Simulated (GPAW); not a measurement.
# Cost against accuracy in the optics of AgI (Iodargyrite), part 2 of 2

Settings are changed, step by step, from a base run on AgI (Iodargyrite). The cell comes from an older database entry, whose edges can differ from later determinations, mostly by under a per cent.

GPAW 26.7.0; DFT, LDA, plane-wave PAW (GPAW data sets), scalar-relativistic, RPA, optical limit.

So far, electronic dielectric constant ε∞, mean over x, y and z (by symmetry where fewer were run): step 4 (dielectric function, RPA) 5.41.

The database entry behind the starting cell is an old determination (1935), so it need not match the best structure at ambient conditions.

## (8) Long-range kernel, α = 0.2 with scissors of 1.5 eV

A model kernel that shifts strength to the edge, as excitons do.

This step: DFT, LDA, plane-wave PAW (GPAW data sets), scalar-relativistic, linear-response TDDFT with the long-range kernel, α = 0.2, optical limit (GPAW 26.7.0).

The input, df.py:

```python
from gpaw.response.df import DielectricFunction

df = DielectricFunction('full.gpw', frequencies={'type': 'nonlinear', 'domega0': 0.03, 'omega2': 8},
                        ecut=50,
                        eta=0.15,
                        nbands=87,
                        eshift=1.5,
                        txt='df.txt')
for direction in ['x']:
    df.get_dielectric_function(xc='LR0.2', direction=direction, filename=f'df_{direction}.csv')
```

On the command line:

```
> OMP_NUM_THREADS=1 python df.py
```

What it wrote:

```text
Using integrator: PointIntegrator
NonLinearFrequencyDescriptor(from 0.000 to 87.150 eV, 528 points)
Nonperiodic BCs:  [False False False]
Using integrator: PointIntegrator
NonLinearFrequencyDescriptor(from 0.000 to 87.150 eV, 528 points)
Nonperiodic BCs:  [False False False]

Calculating chi0 body with:
    Ground state adapter containing:
    Number of spins: 1
    Number of kpoints: 400
    Number of irreducible kpoints: 50
    Number of completely occupied states: 24
    Number of partially occupied states: 24

    Linear response parametrization:
    q_c: [0.0, 0.0, 0.0]
[...]
Calculating chi0 optical extensions with:
    Ground state adapter containing:
    Number of spins: 1
    Number of kpoints: 400
    Number of irreducible kpoints: 50
    Number of completely occupied states: 24
    Number of partially occupied states: 24

    Linear response parametrization:
    Number of frequency points: 528
    Planewave cutoff: 50.0
    Number of bands: 87
    Number of planewaves: 111
    Broadening (eta): 0.15
Integrating chi0 head and wings.

Symmetries of q_c:
    Direct symmetries (Uq -> q): 6
    Indirect symmetries (TUq -> q): 6
In total 12 allowed symmetries.

50 groups of equivalent kpoints. 87.5% reduction.

Integral kind: spectral function wings
```

Wall time 56 s (1 thread of Arm Neoverse V2, shared host); peak memory 0.56 GiB.

Read-outs, printed or worked out from the files:

```
electronic dielectric constant ε∞ along x : 4.437
main peak of Im epsilon, first axis       : 7.466 eV
```

The Im ε has structure finer than the step of the table below, so its rows give means over 1 eV, whole bins alone (the curve runs from 0 to 19.9 eV). Peaks (eV: height): base run 2.3: 2.09, 4.4: 4.51, 6.0: 5.42; long-range kernel, α = 0.2 with scissors of 1.5 eV 3.8: 2.41, 5.9: 4.94, 7.4: 5.68.

The runs together. Im ε against photon energy; means over each step:

```csv
photon energy (eV),base run,"long-range kernel, α = 0.2 with scissors of 1.5 eV"
1,0.513,0.0385
2,1.37,0.225
3,2.23,1.08
4,4.00,1.94
5,3.91,3.81
6,4.85,4.39
7,4.56,4.76
8,3.64,4.84
9,2.48,4.21
10,1.74,2.82
11,1.33,2.00
12,0.954,1.50
13,0.813,1.14
14,0.692,0.841
15,0.701,0.729
16,0.688,0.697
17,0.647,0.690
18,0.513,0.687
19,0.451,0.581
```

ε∞ along x goes from 5.32 to 4.44, at about the same cost with the bands' step included (this step alone took 56 s, against 56 s). Kernel and scissors change together here, so their effects are mixed. The two runs hold different numbers of directions, so their times don't compare closely.

## (9) Bootstrap kernel with scissors of 2 eV

A long-range kernel whose strength is iterated with ε.

This step: DFT, LDA, plane-wave PAW (GPAW data sets), scalar-relativistic, linear-response TDDFT with the bootstrap kernel, optical limit (GPAW 26.7.0).

The input, df.py:

```python
from gpaw.response.df import DielectricFunction

df = DielectricFunction('full.gpw', frequencies={'type': 'nonlinear', 'domega0': 0.03, 'omega2': 8},
                        ecut=50,
                        eta=0.15,
                        nbands=87,
                        eshift=2,
                        txt='df.txt')
for direction in ['x']:
    df.get_dielectric_function(xc='Bootstrap', direction=direction, filename=f'df_{direction}.csv')
```

On the command line:

```
> OMP_NUM_THREADS=1 python df.py
```

What it wrote:

```text
Using integrator: PointIntegrator
NonLinearFrequencyDescriptor(from 0.000 to 87.150 eV, 528 points)
Nonperiodic BCs:  [False False False]
Using integrator: PointIntegrator
NonLinearFrequencyDescriptor(from 0.000 to 87.150 eV, 528 points)
Nonperiodic BCs:  [False False False]

Calculating chi0 body with:
    Ground state adapter containing:
    Number of spins: 1
    Number of kpoints: 400
    Number of irreducible kpoints: 50
    Number of completely occupied states: 24
    Number of partially occupied states: 24

    Linear response parametrization:
    q_c: [0.0, 0.0, 0.0]
[...]
Calculating chi0 optical extensions with:
    Ground state adapter containing:
    Number of spins: 1
    Number of kpoints: 400
    Number of irreducible kpoints: 50
    Number of completely occupied states: 24
    Number of partially occupied states: 24

    Linear response parametrization:
    Number of frequency points: 528
    Planewave cutoff: 50.0
    Number of bands: 87
    Number of planewaves: 111
    Broadening (eta): 0.15
Integrating chi0 head and wings.

Symmetries of q_c:
    Direct symmetries (Uq -> q): 6
    Indirect symmetries (TUq -> q): 6
In total 12 allowed symmetries.

50 groups of equivalent kpoints. 87.5% reduction.

Integral kind: spectral function wings
```

Elapsed: 56 s, on 1 thread; peak memory 0.56 GiB.

This step gave:

* electronic dielectric constant ε∞ along x: 4.739
* main peak of Im epsilon, first axis: 5.691 eV

The Im ε has structure finer than the step of the table below, so its rows give means over 0.5 eV, whole bins alone (the curve runs from 0 to 19.9 eV). Peaks (eV: height): base run 2.32: 2.09, 4.38: 4.51, 5.97: 5.42; bootstrap kernel with scissors of 2 eV 4.29: 3.69, 5.71: 6.36, 7.91: 6.00.

The runs together. Table of Im ε by photon energy; means over each step:

```csv
photon energy (eV),base run,bootstrap kernel with scissors of 2 eV
0.5,0.0988,0.0165
1.0,0.624,0.0356
1.5,0.885,0.0618
2.0,1.23,0.107
2.5,1.64,0.241
3.0,2.24,1.14
3.5,3.38,1.60
4.0,3.94,2.27
4.5,4.16,2.88
5.0,3.81,4.24
5.5,4.32,5.86
6.0,5.15,5.84
6.5,4.50,5.39
7.0,4.70,4.91
7.5,4.34,5.50
8.0,3.67,5.56
8.5,2.74,4.54
9.0,2.62,4.42
9.5,1.99,3.78
10.0,1.74,3.00
10.5,1.54,2.26
11.0,1.34,2.19
11.5,1.16,1.65
12.0,0.940,1.50
12.5,0.833,1.33
13.0,0.840,1.17
13.5,0.708,1.02
14.0,0.698,0.836
14.5,0.692,0.765
15.0,0.709,0.775
15.5,0.684,0.660
16.0,0.686,0.658
16.5,0.691,0.659
17.0,0.651,0.679
17.5,0.575,0.656
18.0,0.514,0.661
18.5,0.467,0.666
19.0,0.452,0.624
19.5,0.433,0.550
```

ε∞ along x goes from 5.32 to 4.74, at about the same cost with the bands' step included (this step alone took 56 s, against 56 s). Kernel and scissors change together here, so their effects are mixed. The two runs hold different numbers of directions, so their times don't compare closely.

## (10) Cost and result

Missteps, static runs and runs along another axis are left out of this table.

Times include the step that made the bands; memory is that of the last step alone.

Times are for 1 thread of Arm Neoverse V2, shared host. The runs compared:

```csv
no.,run,electronic dielectric constant ε∞ along x,time,memory (GiB)
1,"dielectric function, RPA",5.323,6.4 min,0.56
2,ALDA kernel,5.565,6.5 min,1.3
3,"broadening, 0.02 eV",5.334,6.4 min,0.56
4,"long-range kernel, α = 0.2 with scissors of 1.5 eV",4.437,6.4 min,0.56
5,bootstrap kernel with scissors of 2 eV,4.739,6.4 min,0.56
```

## (11) Outcome

| Item | Value |
| --- | --- |
| electronic dielectric constant ε∞, mean over x, y and z (by symmetry where fewer were run) (RPA) | 5.41 |

ε∞, missteps apart, moves most in “long-range kernel, α = 0.2 with scissors of 1.5 eV, E ∥ x” (-17 %), “bootstrap kernel with scissors of 2 eV, E ∥ x” (-11 %) and “ALDA kernel, E ∥ x” (+5 %). It changes by under 1 % in “broadening, 0.02 eV, E ∥ x”. On the mesh the gap is 1.09 eV and the least direct gap 1.09 eV. Across the runs of step 10 the electronic dielectric constant ε∞ along x runs from 4.44 (long-range kernel, α = 0.2 with scissors of 1.5 eV) to 5.57 (ALDA kernel). In the base spectrum excitons and phonon-assisted transitions are missing; LDA gaps are as a rule too small, which pulls the onset down and ε∞ up. Long-range and bootstrap kernels model the attraction of electron and hole only roughly. Spin-orbit coupling is left out although heavy atoms are present. The mesh misses the corner K of the hexagonal zone, so gaps read from it can be too wide where band edges lie there. In this version of GPAW the matrix elements of the optical limit are incomplete, which can lower ε − 1 by up to a tenth where first-row anions or d states rule, and shift it by more in d metals. In the base run the sum runs over mesh points 0.21 Å⁻¹ apart with no interpolation, so peaks are partly noise of the mesh; over so small a direct gap single mesh points weigh heavily, so ε∞, n and their changes from run to run can be far off.

[Machine, clock and banner lines and Python warnings are left out of the logs.]

[Logs are printed without paths, hosts, clocks, repeated set-up lines and the standing remarks that a program may print on its own settings, such as how far it seeks lower states.]

[Hosts, paths, dates, database ids (printed as entryN), source tags and the programs' standing remarks are cut or masked in the printed files.]
